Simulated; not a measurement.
# Preparing LuVO4 (I4_1/amd) as a host crystal, part 2 of 3

Before any defect goes in: LuVO4 (I4_1/amd) at rest, and how it screens a charge.

Plane-wave PAW DFT, r2SCAN; relaxation of the host's cell and atoms; PAW set soft_1 (the session's first sound run).

So far: Set-up; Host cell relaxation.

### 3. Dielectric tensors of the host

The response to a uniform electric field gives the electronic dielectric tensor.

This step: plane-wave PAW DFPT, PBEsol; dielectric tensors, Born charges and zone-centre modes of the host; PAW set soft_1.

Contents of eps/input.yaml:

```yaml
crystal:
  lattice:
    - [-3.5075728836, 3.5075728836, 3.1073806866]
    - [3.5075728836, -3.5075728836, 3.1073806866]
    - [3.5075728836, 3.5075728836, -3.1073806866]
  atoms:
    - { symbol: Lu, position: [0.75, 0.25, 0.5] }
    - { symbol: Lu, position: [0.0, 0.0, 0.0] }
    - { symbol: V, position: [0.5, 0.5, 0.0] }
    - { symbol: V, position: [0.25, 0.75, 0.5] }
    - { symbol: O, position: [0.0746672597, 0.7615447597, 0.6868775] }
    - { symbol: O, position: [0.1377897596, 0.3246672597, 0.8131225] }
    - { symbol: O, position: [0.5115447597, 0.3246672597, 0.1868775] }
    - { symbol: O, position: [0.0746672597, 0.3877897596, 0.3131225] }
    - { symbol: O, position: [0.6122102404, 0.9253327403, 0.6868775] }
    - { symbol: O, position: [0.6753327403, 0.4884552403, 0.8131225] }
    - { symbol: O, position: [0.6753327403, 0.8622102404, 0.1868775] }
    - { symbol: O, position: [0.2384552403, 0.9253327403, 0.3131225] }
basis:
  ecutwfc: 420
hamiltonian:
  xc: pbesol
  pseudopotentials: { kind: paw, paw: { folder: soft_1 }, xc_functional: pbe }
kpoints:
  mp_grid: { grid: [5, 5, 5] }
scf:
  occupations: { method: fixed }
  max_iter: 100
phonons:
  method: dfpt
  dielectric: true
  rigid_motions: translations
```

Launch:

```bash
$ dft run input.yaml --threads 8 --pin off --max-ram 15073MiB --backend cpu --events-out ev --progress --plain --runs-dir out
```

Numbers of over 12 decimals in the logs are rounded to 6 here.

Log:

```text
[...]
Crystal: 12 atoms, lattice volume = 152.921 Å³
Basis set: ecut = 420 eV, 3031 PW (Γ), exchange–correlation on 80×80×80 points (8 copies of the dense FFT grid, shifted against one another)
Bands: 75, of which v1, the nominal top of the filled ones, is band 62 counted from 1 (61 counted from 0)
Symmetry: 16 space group operations
k-points: 63 of 125 (irreducible under 1 space group operation, time reversal used)
[...]
SCF iter   1: F=—  HF=-39503.338704 eV  |F-HF|=—  |Δ(HF+E_count)|=         —  Δρ=9.51e-2  dr2=1.70e1  ethr=3.10e-3  ⟨swp⟩=5.0  Hψ=16785  notcnv=0  defer=588
[...]
SCF iter  16: F=-39497.559255 eV  HF=-39497.559255 eV  |F-HF|=1.46e-11  |Δ(HF+E_count)|=  6.55e-11  Δρ=8.88e-8  dr2=1.60e-11  ethr=1.00e-12  ⟨swp⟩=8.3  Hψ=30376  notcnv=0
SCF 1 converged in 16 iterations: F = -39497.559255 eV  dr2 = 1.60e-11
[...]
NSCF: frozen V_eff on 9 k-points
DFPT response loops at Γ: preconditioner auto → Resta (q_TF=auto, 2.635 Å⁻¹)  ε∞=4.5 (no band partly filled); β = 1.00, the filter's whole step (`scf.mixing.beta` (0.50) is not read by the response loops at its default; [...]
── the response to a field inside a basis, on 6×6×6 k-points: an SCF that follows is theirs, and a resumed run solves both again ──
Bands: 63, of which v1, the nominal top of the filled ones, is band 62 counted from 1 (61 counted from 0)
k-points: 28 of 216
[...]
Eigensolver: Dense (28 Hₖ)
SCF iter   1: F=—  HF=-39497.236959 eV  |F-HF|=—  |Δ(HF+E_count)|=         —  Δρ=4.28e-4  dr2=9.96e-5  ethr=1.00e-1
[...]
SCF iter   7: F=-39497.236959 eV  HF=-39497.236959 eV  |F-HF|=8.08e-10  |Δ(HF+E_count)|=   1.04e-8  Δρ=2.11e-6  dr2=1.10e-8  ethr=1.67e-10
SCF 1 converged in 7 iterations: F = -39497.236959 eV  dr2 = 1.10e-8
[...]
SCF converged after 16 iterations
Free energy (F): -39497.559255 eV
[...]
Internal energy: -39497.559255 eV  (E = F + TS)
E sigma→0 (E₀):  -39497.559255 eV
Fermi energy:    7.789729 eV
[...]
--- Band table (eV; the first three rows and the last of 63) ---
[...]
[... further k-points left out ...]
--- Phonons (Γ-DFPT): 7 representative perturbations + reference, on 63 of 125 k-points (Σ response iterations 34) ---
  k mesh reduced under 1 symmetry operation, with k and −k counted as one. Each operation leaves every solved perturbation unchanged. A smaller set is not considered because the run solves the response to a homogeneous field
  ASR residual: 6.476e-5 → 0.000e0 eV/Å²; symmetrization residual: 2.524e-5 eV/Å²
  ASR residual per site (eV/Å²): 4.72e-5 4.72e-5 6.48e-5 6.48e-5 2.68e-5 2.68e-5 2.68e-5 2.68e-5 2.68e-5 2.68e-5 2.68e-5 2.68e-5
  Γ frequencies (cm⁻¹): 0.00 0.00 0.00 93.71 102.20 102.20 109.81 153.31 153.31 174.37 174.37 178.13 179.06 225.36 225.36 238.18 238.18 255.42 260.12 302.18 302.18 343.07 363.61 376.97 376.97 433.84 436.76 473.87 789.49 789.49 818.30 828.67 844.10 844.10 [...]
  ε∞ (high-frequency dielectric tensor):
        4.180823     0.000000     0.000000
        0.000000     4.180823     0.000000
        0.000000     0.000000     5.015782
  ε⁰ (static dielectric tensor: ions relaxed, cell fixed):
       10.083023    -0.000000     0.000000
       -0.000000    10.083023    -0.000000
        0.000000    -0.000000    17.574075
  ε⁰ − ε∞ (ionic part):
        5.902200    -0.000000     0.000000
       -0.000000     5.902200    -0.000000
        0.000000    -0.000000    12.558293
  softest optical mode at Γ: 93.71 cm⁻¹; the repairs (sum rule, projections) moved no ω² at Γ by more than (3.99 cm⁻¹)²
  Born effective charges Z* (e; rows j = field, columns β = displacement):
    site 0:
         4.16846    0.00000   -0.00000
         0.00000    4.16846   -0.00000
         0.00000    0.00000    4.70264
    site 1:
         4.16846    0.00000    0.00000
         0.00000    4.16846   -0.00000
         0.00000    0.00000    4.70264
    site 2:
         3.36342    0.00000   -0.00000
        -0.00000    3.36342   -0.00000
         0.00000    0.00000    4.73088
    site 3:
         3.36342    0.00000    0.00000
         0.00000    3.36342   -0.00000
        -0.00000    0.00000    4.73088
    site 4:
        -2.99695   -0.00000    1.21114
         0.00000   -0.76899   -0.00000
         1.15116    0.00000   -2.35838
    site 5:
        -0.76899    0.00000   -0.00000
        -0.00000   -2.99695   -1.21114
        -0.00000   -1.15116   -2.35838
    site 6:
        -0.76899   -0.00000    0.00000
         0.00000   -2.99695    1.21114
         0.00000    1.15116   -2.35838
    site 7:
        -2.99695   -0.00000   -1.21114
         0.00000   -0.76899   -0.00000
        -1.15116    0.00000   -2.35838
    site 8:
        -0.76899    0.00000    0.00000
        -0.00000   -2.99695   -1.21114
         0.00000   -1.15116   -2.35838
    site 9:
        -2.99695    0.00000    1.21114
         0.00000   -0.76899   -0.00000
         1.15116    0.00000   -2.35838
    site 10:
        -2.99695   -0.00000   -1.21114
[...]
site 11:
[...]
Z* charge neutrality: 5.471e-3 e pre-enforcement
  solved inside a basis spanned on kpoints, on 6×6×6 k-points, taken by the longest dipole's decay: ε∞ is read to err by 1.8e-2, Z* by 1.4e-1 e (field_mesh: kpoints solves on kpoints); Z* is corrected for what the basis lacks
  optical modes at Γ without the LO–TO term, one row a degenerate level:
      ω (cm⁻¹)  modes    IR ((D/Å)²/amu)
[...]
optical modes at Γ + LO–TO along q̂ = [1.0000, 0.0000, 0.0000]:
      ω (cm⁻¹)  modes    IR ((D/Å)²/amu)
[...]
optical modes at Γ + LO–TO along q̂ = [0.0000, 1.0000, 0.0000]:
      ω (cm⁻¹)  modes    IR ((D/Å)²/amu)
[...]
optical modes at Γ + LO–TO along q̂ = [0.0000, 0.0000, 1.0000]:
      ω (cm⁻¹)  modes    IR ((D/Å)²/amu)
[...]
343.07      1             0.0000
        363.61      1             0.0000
        376.97      2             0.0000
        436.76      1             0.0000
        440.79      1             2.0657
        473.87      1             0.0000
        789.49      2           134.8398
        828.67      1             0.0000
        844.10      2             0.0000
        886.08      1             0.0000
        903.89      1             0.0000
        953.38      1            91.8393
```

Elapsed: 3.9 min, on 8 threads of Arm Neoverse V1, shared host; peak memory 3.5 GiB.

In the SCF lines HF is the Harris–Foulkes energy and dr2 the Hartree energy of the density residual, in eV; the loop may stop once dr2 is under the threshold and the program's other checks hold. Hψ counts applications of the Hamiltonian.

Electronic dielectric tensor:

```
4.18 0.00 0.00
0.00 4.18 0.00
0.00 0.00 5.02
```

Static dielectric tensor:

```
10.08  0.00  0.00
 0.00 10.08  0.00
 0.00  0.00 17.57
```

The principal values of the electronic dielectric tensor are 4.18, 4.18 and 5.02. The principal values of the static dielectric tensor are 10.08, 10.08 and 17.57.

### 4. Primitive cell on a dense mesh

A dense mesh gives the host's converged energy, against which the supercell's sampling is tested.

This step: plane-wave PAW DFT, r2SCAN; single point of the host's primitive cell on a dense mesh; PAW set soft_1.

dense/input.yaml, as its differences from eps/input.yaml of step 3:

```diff
@@ -19,14 +19,11 @@
 basis:
-  ecutwfc: 420
+  ecutwfc: 500
+  xc_grid: 2
 hamiltonian:
-  xc: pbesol
-  pseudopotentials: { kind: paw, paw: { folder: soft_1 }, xc_functional: pbe }
+  xc: r2scan
+  pseudopotentials: { kind: paw, paw: { folder: soft_1 } }
 kpoints:
-  mp_grid: { grid: [5, 5, 5] }
+  mp_grid: { grid: [6, 6, 6] }
 scf:
-  occupations: { method: fixed }
-  max_iter: 100
-phonons:
-  method: dfpt
-  dielectric: true
-  rigid_motions: translations
+  occupations: { method: fermi_dirac, width: 0.01 }
+  max_iter: 80
```

Log:

```text
[...]
Crystal: 12 atoms, lattice volume = 152.921 Å³
Basis set: ecut = 500 eV, 3887 PW (Γ), exchange–correlation on 90×90×90 points (8 copies of the dense FFT grid, shifted against one another)
Bands: 74, of which v1, the nominal top of the filled ones, is band 62 counted from 1 (61 counted from 0)
Symmetry: 16 space group operations
[...]
k-points: 30 of 216
[...]
SCF iter   1: F=—  HF=-39894.709118 eV  |F-HF|=—  |Δ(HF+E_count)|=         —  Δρ=1.01e-1  dr2=1.93e1  dr2_τ=1.31e0  ethr=3.10e-3  ⟨swp⟩=5.0  Hψ=8449  notcnv=0  defer=1
[...]
SCF iter   3: F=—  HF=-39890.073030 eV  |F-HF|=—  |Δ(HF+E_count)|=   9.49e-1  Δρ=3.90e-2  dr2=3.31e0  dr2_τ=1.08e-1  ethr=3.10e-3  ⟨swp⟩=3.3  Hψ=3815  notcnv=0  defer=172
automatic band count: iteration 3 solves 72 bands in place of 74: the levels show a gap, and the empty bands left out lie too high to hold charge; the band table lists the bands solved (type scf.n_extra_bands for more)
SCF iter   4: F=—  HF=-39889.516214 eV  |F-HF|=—  |Δ(HF+E_count)|=   5.57e-1  Δρ=1.35e-2  dr2=3.21e-1  dr2_τ=2.83e-2  ethr=2.67e-3  ⟨swp⟩=3.0  Hψ=4042  notcnv=0  defer=172
[...]
SCF iter  11: F=-39889.553387 eV  HF=-39889.553387 eV  |F-HF|=1.24e-7  |Δ(HF+E_count)|=   1.90e-7  Δρ=6.94e-6  dr2=9.23e-8  dr2_τ=4.36e-9  ethr=1.23e-10  ⟨swp⟩=4.0  Hψ=7716  notcnv=0
SCF 1 converged in 11 iterations: F = -39889.553387 eV  dr2 = 9.23e-8
[...]
SCF converged after 11 iterations
Free energy (F): -39889.553387 eV
[...]
Internal energy: -39889.553387 eV  (E = F + TS)
E sigma→0 (E₀):  -39889.553387 eV
Fermi energy:    9.167574 eV
[...]
```

Wall time 6.5 s (8 threads); peak memory 1.2 GiB.

### 5. Self-consistent run

This step: plane-wave PAW DFT, r2SCAN; single point of the defect-free supercell, a test of its k-points; PAW set soft_1.

System of this step: LuVO4 (I4_1/amd). The structure is tetragonal, space group I4_1/amd (No. 141). Conventional cell: a = 7.015 Å, b = 7.015 Å, c = 6.215 Å, α = 90.00°, β = 90.00°, γ = 90.00°. Lu has 8 O at 2.25 to 2.41 Å nearest. Nearest to V lie 4 O at 1.70 Å. O has 1 V at 1.70 Å and 2 Lu at 2.25 to 2.41 Å nearest. Farther neighbours and most contacts between anions are not listed.

Contents of pristine.sampling/input.yaml:

```yaml
crystal:
  lattice:
    - [7.0151457672, 0.0, 0.0]
    - [0.0, 7.0151457672, 0.0]
    - [0.0, 0.0, 6.2147613731]
  atoms:
    - { symbol: Lu, position: [0.0, 0.5, 0.25] }
    - { symbol: Lu, position: [0.5, 0.0, 0.75] }
    - { symbol: Lu, position: [0.0, 0.0, 0.0] }
    - { symbol: Lu, position: [0.5, 0.5, 0.5] }
    - { symbol: V, position: [0.0, 0.0, 0.5] }
    - { symbol: V, position: [0.5, 0.5, 0.0] }
    - { symbol: V, position: [0.0, 0.5, 0.75] }
    - { symbol: V, position: [0.5, 0.0, 0.25] }
    - { symbol: O, position: [0.1868775, 0.5, 0.5746672597] }
    - { symbol: O, position: [0.6868775, 0.0, 0.0746672597] }
    - { symbol: O, position: [0.0, 0.8131225, 0.3246672597] }
    - { symbol: O, position: [0.5, 0.3131225, 0.8246672597] }
    - { symbol: O, position: [0.0, 0.1868775, 0.3246672597] }
    - { symbol: O, position: [0.5, 0.6868775, 0.8246672597] }
    - { symbol: O, position: [0.3131225, 0.0, 0.0746672597] }
    - { symbol: O, position: [0.8131225, 0.5, 0.5746672597] }
    - { symbol: O, position: [0.0, 0.6868775, 0.9253327403] }
    - { symbol: O, position: [0.5, 0.1868775, 0.4253327403] }
    - { symbol: O, position: [0.3131225, 0.5, 0.1753327403] }
    - { symbol: O, position: [0.8131225, 0.0, 0.6753327403] }
    - { symbol: O, position: [0.1868775, 0.0, 0.6753327403] }
    - { symbol: O, position: [0.6868775, 0.5, 0.1753327403] }
    - { symbol: O, position: [0.0, 0.3131225, 0.9253327403] }
    - { symbol: O, position: [0.5, 0.8131225, 0.4253327403] }
basis:
  ecutwfc: 500
  xc_grid: 2
hamiltonian:
  xc: r2scan
  pseudopotentials: { kind: paw, paw: { folder: soft_1 } }
kpoints:
  mp_grid: { grid: [1, 1, 1], shift: [0.25, 0.25, 0.25] }
scf:
  occupations: { method: fermi_dirac, width: 0.01 }
  max_iter: 80
```

Log:

```text
[...]
Crystal: 24 atoms, lattice volume = 305.843 Å³
Basis set: ecut = 500 eV, 7771 PW (Γ), exchange–correlation on 108×108×96 points (8 copies of the dense FFT grid, shifted against one another)
Bands: 148, of which v1, the nominal top of the filled ones, is band 124 counted from 1 (123 counted from 0)
Symmetry: 8 space group operations
k-points: 1
[...]
SCF iter   1: F=—  HF=-79789.420359 eV  |F-HF|=—  |Δ(HF+E_count)|=         —  Δρ=1.01e-1  dr2=3.85e1  dr2_τ=2.62e0  ethr=3.10e-3  ⟨swp⟩=5.0  Hψ=557  notcnv=0  defer=2
[...]
SCF iter  13: F=-79779.111563 eV  HF=-79779.111563 eV  |F-HF|=1.10e-8  |Δ(HF+E_count)|=   9.51e-8  Δρ=3.63e-6  dr2=3.46e-8  dr2_τ=2.37e-9  ethr=1.23e-10  ⟨swp⟩=3.0  Hψ=414  notcnv=0
SCF 1 converged in 13 iterations: F = -79779.111563 eV  dr2 = 3.46e-8
[...]
SCF converged after 13 iterations
Free energy (F): -79779.111563 eV
[...]
Internal energy: -79779.111563 eV  (E = F + TS)
E sigma→0 (E₀):  -79779.111563 eV
Fermi energy:    9.325351 eV
[...]
```

Wall time 2.4 s (8 threads); peak memory 0.76 GiB; 15 s of CPU time.

This step gave:

| Property | Result |
| --- | --- |
| energy over dense mesh | -2.00e-4 eV/atom |

(Continued in part 3 of 3.)

[Logs are printed without paths, hosts, clocks, repeated set-up lines and the standing remarks that a program may print on its own settings, such as how far it seeks lower states.]

[Hosts, paths, dates, database ids (printed as entryN), source tags and the programs' standing remarks are cut or masked in the printed files.]

[Runs of the host that timed out are not shown.]

[For some hosts the program warned that the k-mesh of the response run may be too coarse for force constants and the static dielectric constant; such warnings are not always shown.]
